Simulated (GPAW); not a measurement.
# Near-edge structure at the N K edge of N on a B site in LaBPd3, part 3 of 3

Aim: near-edge spectra at the defect, next to it and farther off in N on a B site in LaBPd3.

GPAW 26.7.0; X-ray absorption from dipole matrix elements to empty bands, plane-wave PAW PBE.

So far. Step 5 (Spectrum with XCH, N atom 17): Main maxima below 24 eV (height): 1.5 eV (2.66), 2.8 eV (1.67), 5.6 eV (2.35), 13.3 eV (1.27) and 23.4 eV (0.88). A K edge sees empty p states; the first features are N p mixed into the empty d states of the Pd neighbours, and the broad ones above probably into the cations' higher empty bands. Step 5 (Spectrum with XCH, N atom 17): The total-energy difference is 405.47 eV.

## Step 7: Spectrum with XCH, B atom 18

The holes are 7.3 Å apart. The excited electron is kept in the cell, where it fills the lowest empty states and screens the hole. After the field has converged, empty bands are computed with the density fixed and the dipole matrix elements are summed.

The absorber has 2 Pd at 2.08 Å and 4 Pd at 2.11 Å (octahedral; 4.2 Å from the defect atom).

The input, xas.py:

```python
import numpy as np
from ase import Atoms
from ase.parallel import parprint, paropen
from gpaw import GPAW, PW, FermiDirac, Mixer, MixerDif, setup_paths
from gpaw.test import gen
setup_paths.insert(0, '.')
gen('B', name='fch1s', xcname='PBE', corehole=(1, 0, 1), write_xml=True)
from gpaw.mpi import world
world.barrier()

atoms = Atoms('La4Pd12NB3',
    cell=[[4.229, 4.229, 4.229],
     [-4.229, 4.229, -4.229],
     [-4.229, 4.229, 4.229]],
    scaled_positions=[[0, 0, 0],
     [0.5, 0.5, 0],
     [0, 0.5, 0.5],
     [0.5, 0, 0.5],
     [0.5000005, 0.254418, 0.745582],
     [0, 0.75, 0.75],
     [0.4999995, 0.745582, 0.254418],
     [0, 0.25, 0.25],
     [0.2455825, 0.745582, 0],
     [0.7544175, 0.254418, 0],
     [0.25, 0.25, 0.5],
     [0.75, 0.75, 0.5],
     [0.2455825, 0, 0.254418],
     [0.75, 0.5, 0.25],
     [0.25, 0.5, 0.75],
     [0.7544175, 0, 0.745582],
     [0.5, 0, 0],
     [0, 0.5, 0],
     [0.5, 0.5, 0.5],
     [0, 0, 0.5]],
    pbc=True)
atoms.calc = calc = GPAW(legacy_gpaw=True, mode=PW(450, force_complex_dtype=True), xc='PBE', setups={17: 'fch1s'},
    kpts={'size': (3, 3, 3), 'gamma': True}, occupations=FermiDirac(0.1),
    charge=-1, mixer=Mixer(0.1, 5, 50), maxiter=150,
    convergence={'density': 0.0001, 'eigenstates': 1e-6}, txt='scf.txt')
energy = atoms.get_potential_energy() + calc.get_reference_energy()
ef = calc.get_fermi_level()
out = dict(energy=energy, fermi=ef, forces=atoms.get_forces().tolist())
parprint(f'all-electron energy {energy:.4f} eV, Fermi level {ef:.4f} eV')
ev = np.array([[calc.get_eigenvalues(k, s) for k in range(len(calc.get_ibz_k_points()))] for s in range(calc.get_number_of_spins())])
out['homo'], out['lumo'], out['counts'] = ev[ev < ef].max(), ev[ev > ef].min(), sorted(set((ev < ef).sum((0, 2)).tolist()))
out['filled'] = (ev[:, 0] < ef).sum(1).tolist()

from ase.units import Ha
from gpaw.xas import dipole_matrix_elements
nb = int(calc.get_number_of_electrons() / 2) + 222
top, nb = nb, nb + 8 + nb // 12
nscf = calc.fixed_density(kpts={'size': (4, 4, 4), 'gamma': True}, nbands=nb,
    convergence={'bands': top, 'eigenstates': 5e-3}, maxiter=60, txt='nscf.txt')
cell = atoms.cell.array
ops = [cell.T @ U.T @ np.linalg.inv(cell.T) for U in nscf.wfs.kd.symmetry.op_scc]
E = np.arange(-6, 28, 0.1)
fwhm = np.interp(E, [4, 25], [0.9, 3.5])
Y, X, zero, highest = 0, 0, 1e9, 1e9
for spin in range(nscf.get_number_of_spins()):
    wfs = nscf.wfs
    mine = wfs.bd.get_slice()  # this rank's bands
    A = dipole_matrix_elements(wfs.setups[17])
    eps = np.zeros((wfs.kd.nibzkpts, nb))
    d = np.zeros((3, A.shape[1], wfs.kd.nibzkpts, nb), complex)
    for kpt in wfs.kpt_u:
        if kpt.s == spin and 17 in kpt.P_ani:
            eps[kpt.k, mine] = kpt.eps_n * Ha
            d[:, :, kpt.k, mine] = (kpt.weight * wfs.nspins / 2) ** 0.5 * np.inner(A, kpt.P_ani[17])
    world.sum(eps)
    world.sum(d)
    T = np.einsum('amkn,bmkn->abkn', d, d.conj()).real
    T = sum(np.einsum('ai,ijkn,bj->abkn', R, T, R) for R in ops) / len(ops)
    empty = eps > ef
    zero, highest = min(zero, eps[empty].min()), min(highest, eps[:, top - 1].min())
    lines = [(eps, T, empty)] if spin == 0 else lines + [(eps, T, empty)]
for eps, T, empty in lines:
    f = np.einsum('aakn->akn', T).reshape(3, -1)
    x = eps.ravel() - zero
    w = np.interp(x, E, fwhm) / 2.35482
    g = np.exp(-0.5 * ((E[:, None] - x) / w) ** 2) / (w * (2 * np.pi) ** 0.5)
    Y = Y + (f * empty.ravel()) @ g.T
    X = X + (f * ~empty.ravel()) @ g.T
out.update(E=E.round(2).tolist(), xas=Y.tolist(), xes=X.tolist(), zero=zero, valid=highest - zero, nk=len(eps), nb=nb)
for i in range(0, len(E), 10):
    parprint(f'{E[i]:7.2f}', *(f'{v:10.3e}' for v in Y[:, i]))
import json
with paropen('out.json', 'w') as f:
    json.dump(out, f)
```

Launch:

```
$ OMP_NUM_THREADS=1 mpirun -n 4 gpaw python xas.py
```

Numbers of over 12 decimals in the logs are rounded to 6 here.

The log of the run:

```text
Input parameters:
  charge: -1
  convergence: {density: 0.0001,
                eigenstates: 1e-06}
  kpts: {gamma: True,
         size: (3, 3, 3)}
  maxiter: 150
  mixer: {backend: pulay,
          beta: 0.1,
          method: separate,
          nmaxold: 5,
          weight: 50}
  mode: {ecut: 450.000000,
         force_complex_dtype: True,
         name: pw}
  occupations: {fixmagmom: False,
[...]
*p    :     0.350422
*d    :     0.000000
--------------------------------

Diagonalizing with gridspacing h=0.050

state   all-electron     PAW
-------------------------------
2s:      -0.872538    -0.873275
2p:      -0.649578    -0.650581
*d:                   -0.077574
*f:                   -0.014711
-------------------------------
all-electron energy -2574578.7143 eV, Fermi level 12.3202 eV
[...]
26.00  2.527e-04  2.493e-04  2.527e-04
  27.00  2.277e-04  2.217e-04  2.277e-04
[key lines of the parts left out:]
Converged after 29 iterations.
Dipole moment: (0.000000, -0.000000, -0.000000) |e|*Ang
Free energy:   -113.440053
Fermi level: 12.32022
```

Wall time 14 min (4 MPI ranks of Intel Xeon Platinum 8259CL at 2.50GHz (Skylake/Cascade Lake), shared host); peak memory 0.93 GiB; 56 min of CPU time.

The B K spectrum, B atom 18, excited-electron core hole (neutral cell) (energy from the lowest empty level; intensity scaled to a mean of 1 over the first 20 eV):

```
E (eV)  isotropic  ε ∥ x  ε ∥ y
  -2.0       0.00   0.00   0.00
  -1.5       0.00   0.00   0.00
  -1.0       0.01   0.02   0.01
  -0.5       0.26   0.33   0.11
   0.0       0.93   1.20   0.41
   0.5       0.91   1.13   0.48
   1.0       0.59   0.67   0.43
   1.5       0.65   0.77   0.42
   2.0       1.38   1.76   0.63
   2.5       1.91   2.44   0.86
   3.0       1.79   2.12   1.13
   3.5       1.67   1.46   2.09
   4.0       1.79   1.03   3.31
   4.5       1.53   0.73   3.11
   5.0       1.39   0.69   2.78
   5.5       1.57   1.41   1.89
   6.0       1.90   2.27   1.18
   6.5       1.87   2.29   1.02
   7.0       1.47   1.74   0.95
   7.5       1.09   1.22   0.83
   8.0       0.79   0.82   0.73
   8.5       0.55   0.52   0.63
   9.0       0.41   0.37   0.49
   9.5       0.38   0.35   0.43
  10.0       0.43   0.42   0.46
  10.5       0.52   0.52   0.52
  11.0       0.61   0.64   0.53
  11.5       0.69   0.76   0.54
  12.0       0.75   0.83   0.60
  12.5       0.82   0.86   0.73
  13.0       0.90   0.89   0.92
  13.5       0.99   0.94   1.09
  14.0       1.06   1.00   1.18
  14.5       1.06   1.01   1.15
  15.0       1.04   1.02   1.09
  15.5       1.04   1.02   1.06
  16.0       1.03   1.02   1.05
  16.5       0.99   0.98   1.03
  17.0       0.91   0.89   0.95
  17.5       0.79   0.76   0.83
  18.0       0.65   0.64   0.69
  18.5       0.53   0.52   0.55
  19.0       0.43   0.43   0.44
  19.5       0.36   0.36   0.37
  20.0       0.32   0.32   0.32
  20.5       0.31   0.31   0.31
  21.0       0.32   0.33   0.31
  21.5       0.35   0.36   0.34
  22.0       0.40   0.41   0.38
  22.5       0.46   0.47   0.43
  23.0       0.52   0.53   0.49
  23.5       0.56   0.57   0.54
  24.0       0.59   0.60   0.57
  24.5       0.60   0.61   0.59
  25.0       0.59   0.59   0.58
  25.5       0.57   0.57   0.56
  26.0       0.54   0.54   0.53
  26.5       0.51   0.51   0.50
  27.0       0.48   0.49   0.47
  27.5       0.47   0.48   0.46
```

Main maxima below 24 eV (height): 0.2 eV (1.05), 2.6 eV (1.93), 3.9 eV (1.79), 6.2 eV (1.95) and 14.3 eV (1.06). A K edge sees empty p states on the absorber.

The total-energy difference is 193.50 eV. One term is added: -5.59 eV, since the hole is spin-paired here and a spin-polarised one costs that much less in the free atom (computed apart). The photon energy is then 187.91 eV. The functional leaves an error of a few eV in such absolute values.

## Step 8: Spectrum with XCH, B atom 20

The holes are 7.3 Å apart. The excited electron is kept in the cell, where it fills the lowest empty states and screens the hole. After the field has converged, empty bands are computed with the density fixed and the dipole matrix elements are summed.

The absorber has 2 Pd at 2.08 Å and 4 Pd at 2.11 Å (octahedral; 4.2 Å from the defect atom).

Changes to xas.py since step 7:

```diff
@@ -35,3 +35,3 @@
     pbc=True)
-atoms.calc = calc = GPAW(legacy_gpaw=True, mode=PW(450, force_complex_dtype=True), xc='PBE', setups={17: 'fch1s'},
+atoms.calc = calc = GPAW(legacy_gpaw=True, mode=PW(450, force_complex_dtype=True), xc='PBE', setups={19: 'fch1s'},
     kpts={'size': (3, 3, 3), 'gamma': True}, occupations=FermiDirac(0.1),
@@ -61,3 +61,3 @@
     mine = wfs.bd.get_slice()  # this rank's bands
-    A = dipole_matrix_elements(wfs.setups[17])
+    A = dipole_matrix_elements(wfs.setups[19])
     eps = np.zeros((wfs.kd.nibzkpts, nb))
@@ -65,5 +65,5 @@
     for kpt in wfs.kpt_u:
-        if kpt.s == spin and 17 in kpt.P_ani:
+        if kpt.s == spin and 19 in kpt.P_ani:
             eps[kpt.k, mine] = kpt.eps_n * Ha
-            d[:, :, kpt.k, mine] = (kpt.weight * wfs.nspins / 2) ** 0.5 * np.inner(A, kpt.P_ani[17])
+            d[:, :, kpt.k, mine] = (kpt.weight * wfs.nspins / 2) ** 0.5 * np.inner(A, kpt.P_ani[19])
     world.sum(eps)
```

The log of the run:

```text
Input parameters:
  charge: -1
  convergence: {density: 0.0001,
                eigenstates: 1e-06}
  kpts: {gamma: True,
         size: (3, 3, 3)}
  maxiter: 150
  mixer: {backend: pulay,
          beta: 0.1,
          method: separate,
          nmaxold: 5,
          weight: 50}
  mode: {ecut: 450.000000,
         force_complex_dtype: True,
         name: pw}
  occupations: {fixmagmom: False,
[...]
*p    :     0.350422
*d    :     0.000000
--------------------------------

Diagonalizing with gridspacing h=0.050

state   all-electron     PAW
-------------------------------
2s:      -0.872538    -0.873275
2p:      -0.649578    -0.650581
*d:                   -0.077574
*f:                   -0.014711
-------------------------------
all-electron energy -2574578.7143 eV, Fermi level 12.3202 eV
[...]
26.00  2.493e-04  2.527e-04  2.527e-04
  27.00  2.217e-04  2.277e-04  2.277e-04
[key lines of the parts left out:]
Converged after 29 iterations.
Dipole moment: (-0.000000, -0.000000, 0.000000) |e|*Ang
Free energy:   -113.440051
Fermi level: 12.32022
```

The job ended after 14 min (4 MPI ranks; peak memory 0.93 GiB).

The B K spectrum, B atom 20, excited-electron core hole (neutral cell) (energy from the lowest empty level; intensity scaled to a mean of 1 over the first 20 eV):

```
E (eV)  isotropic  ε ∥ x  ε ∥ y
  -2.0       0.00   0.00   0.00
  -1.5       0.00   0.00   0.00
  -1.0       0.01   0.01   0.02
  -0.5       0.26   0.11   0.33
   0.0       0.93   0.41   1.20
   0.5       0.91   0.48   1.13
   1.0       0.59   0.43   0.67
   1.5       0.65   0.42   0.77
   2.0       1.38   0.63   1.76
   2.5       1.91   0.86   2.44
   3.0       1.79   1.13   2.12
   3.5       1.67   2.09   1.46
   4.0       1.79   3.31   1.03
   4.5       1.53   3.11   0.73
   5.0       1.39   2.78   0.69
   5.5       1.57   1.89   1.41
   6.0       1.90   1.18   2.27
   6.5       1.87   1.02   2.29
   7.0       1.47   0.95   1.74
   7.5       1.09   0.83   1.22
   8.0       0.79   0.73   0.82
   8.5       0.55   0.63   0.52
   9.0       0.41   0.49   0.37
   9.5       0.38   0.43   0.35
  10.0       0.43   0.46   0.42
  10.5       0.52   0.52   0.52
  11.0       0.61   0.53   0.64
  11.5       0.69   0.54   0.76
  12.0       0.75   0.60   0.83
  12.5       0.82   0.73   0.86
  13.0       0.90   0.92   0.89
  13.5       0.99   1.09   0.94
  14.0       1.06   1.18   1.00
  14.5       1.06   1.15   1.01
  15.0       1.04   1.09   1.02
  15.5       1.04   1.06   1.02
  16.0       1.03   1.05   1.02
  16.5       0.99   1.03   0.98
  17.0       0.91   0.95   0.89
  17.5       0.79   0.83   0.76
  18.0       0.65   0.69   0.64
  18.5       0.53   0.55   0.52
  19.0       0.43   0.44   0.43
  19.5       0.36   0.37   0.36
  20.0       0.32   0.32   0.32
  20.5       0.31   0.31   0.31
  21.0       0.32   0.31   0.33
  21.5       0.35   0.34   0.36
  22.0       0.40   0.38   0.41
  22.5       0.46   0.43   0.47
  23.0       0.52   0.49   0.53
  23.5       0.56   0.54   0.57
  24.0       0.59   0.57   0.60
  24.5       0.60   0.59   0.61
  25.0       0.59   0.58   0.59
  25.5       0.57   0.56   0.57
  26.0       0.54   0.53   0.54
  26.5       0.51   0.50   0.51
  27.0       0.48   0.47   0.49
  27.5       0.47   0.46   0.48
```

Main maxima below 24 eV (height): 0.2 eV (1.05), 2.6 eV (1.93), 3.9 eV (1.79), 6.2 eV (1.95) and 14.3 eV (1.06). 

The total-energy difference is 193.50 eV. With the free-atom term of -5.59 eV for this edge, the photon energy is 187.91 eV.

## Step 9: Site by site

| atom | surroundings | onset shift (eV) | energy of the highest intensity below 16 eV |
| --- | --- | --- | --- |
| 18 | 2 Pd at 2.08 Å and 4 Pd at 2.11 Å (octahedral; 4.2 Å from the defect atom) | +0.00 | 6.2 |
| 20 | 2 Pd at 2.08 Å and 4 Pd at 2.11 Å (octahedral; 4.2 Å from the defect atom) | +0.00 | 6.2 |

On one energy scale, from the first site's zero:

| E (eV) | atom 18 | atom 20 |
| --- | --- | --- |
| -2.0 | 0.00 | 0.00 |
| -1.0 | 0.01 | 0.01 |
| 0.0 | 0.93 | 0.93 |
| 1.0 | 0.59 | 0.59 |
| 2.0 | 1.38 | 1.38 |
| 3.0 | 1.79 | 1.79 |
| 4.0 | 1.79 | 1.79 |
| 5.0 | 1.39 | 1.39 |
| 6.0 | 1.90 | 1.90 |
| 7.0 | 1.47 | 1.47 |
| 8.0 | 0.79 | 0.79 |
| 9.0 | 0.41 | 0.41 |
| 10.0 | 0.43 | 0.43 |
| 11.0 | 0.61 | 0.61 |
| 12.0 | 0.75 | 0.75 |
| 13.0 | 0.90 | 0.90 |
| 14.0 | 1.06 | 1.06 |
| 15.0 | 1.04 | 1.04 |
| 16.0 | 1.03 | 1.03 |
| 17.0 | 0.91 | 0.91 |
| 18.0 | 0.65 | 0.65 |
| 19.0 | 0.43 | 0.43 |
| 20.0 | 0.32 | 0.32 |
| 21.0 | 0.32 | 0.32 |
| 22.0 | 0.40 | 0.40 |
| 23.0 | 0.52 | 0.52 |
| 24.0 | 0.59 | 0.59 |
| 25.0 | 0.59 | 0.59 |
| 26.0 | 0.54 | 0.54 |
| 27.0 | 0.48 | 0.48 |

## Step 10: Results

```json
{
  "absorber and edge": "N K, atom 17 of the ground-state input (counted from 1)",
  "surroundings": "6 Pd at 2.15 Å (octahedral; the defect atom itself)",
  "highest intensity below 16 eV": "1.5 eV above the zero, height 2.66",
  "photon energy of the zero, with the added terms": "397.6 eV (raw 405.5 eV; uncertain by a few eV)"
}
```

The N K edge of atom 17, with 6 Pd at 2.15 Å (octahedral; the defect atom itself), has its highest intensity of the first 16 eV at 1.5 eV above the zero, near 399 eV in photon energy (uncertain by a few eV), 2.7 times the mean level of the first 20 eV (Gaussian full width 0.9 eV up to 4 eV, rising linearly to 3.5 eV at 25 eV). The B K spectra of the 2 sites differ in shape by up to 0 % r.m.s. after the best shift, and their zeros spread over 0.00 eV. The sites prove equivalent by symmetry, so this is no comparison of near and far. In so small a cell the defects form an ordered array, and no site is far from one. The mesh is coarse (0.26 Å⁻¹ between points), so small maxima may be mesh ripples.

[Banner, clock and machine lines of the logs are left out without a mark of their own.]

[Logs are printed without paths, hosts, clocks, repeated set-up lines and the standing remarks that a program may print on its own settings, such as how far it seeks lower states.]

[Hosts, paths, dates, database ids (printed as entryN), source tags and the programs' standing remarks are cut or masked in the printed files.]

[Lists of maxima count a maximum above −3 eV only where it reaches 4 % of the highest in the window and stands out from its surroundings by 2 % of it (1.5 % where it reaches 55 %); shoulders and weaker maxima are passed over, and of the rest the first, up to two pre-edge ones and the few strongest are named.]
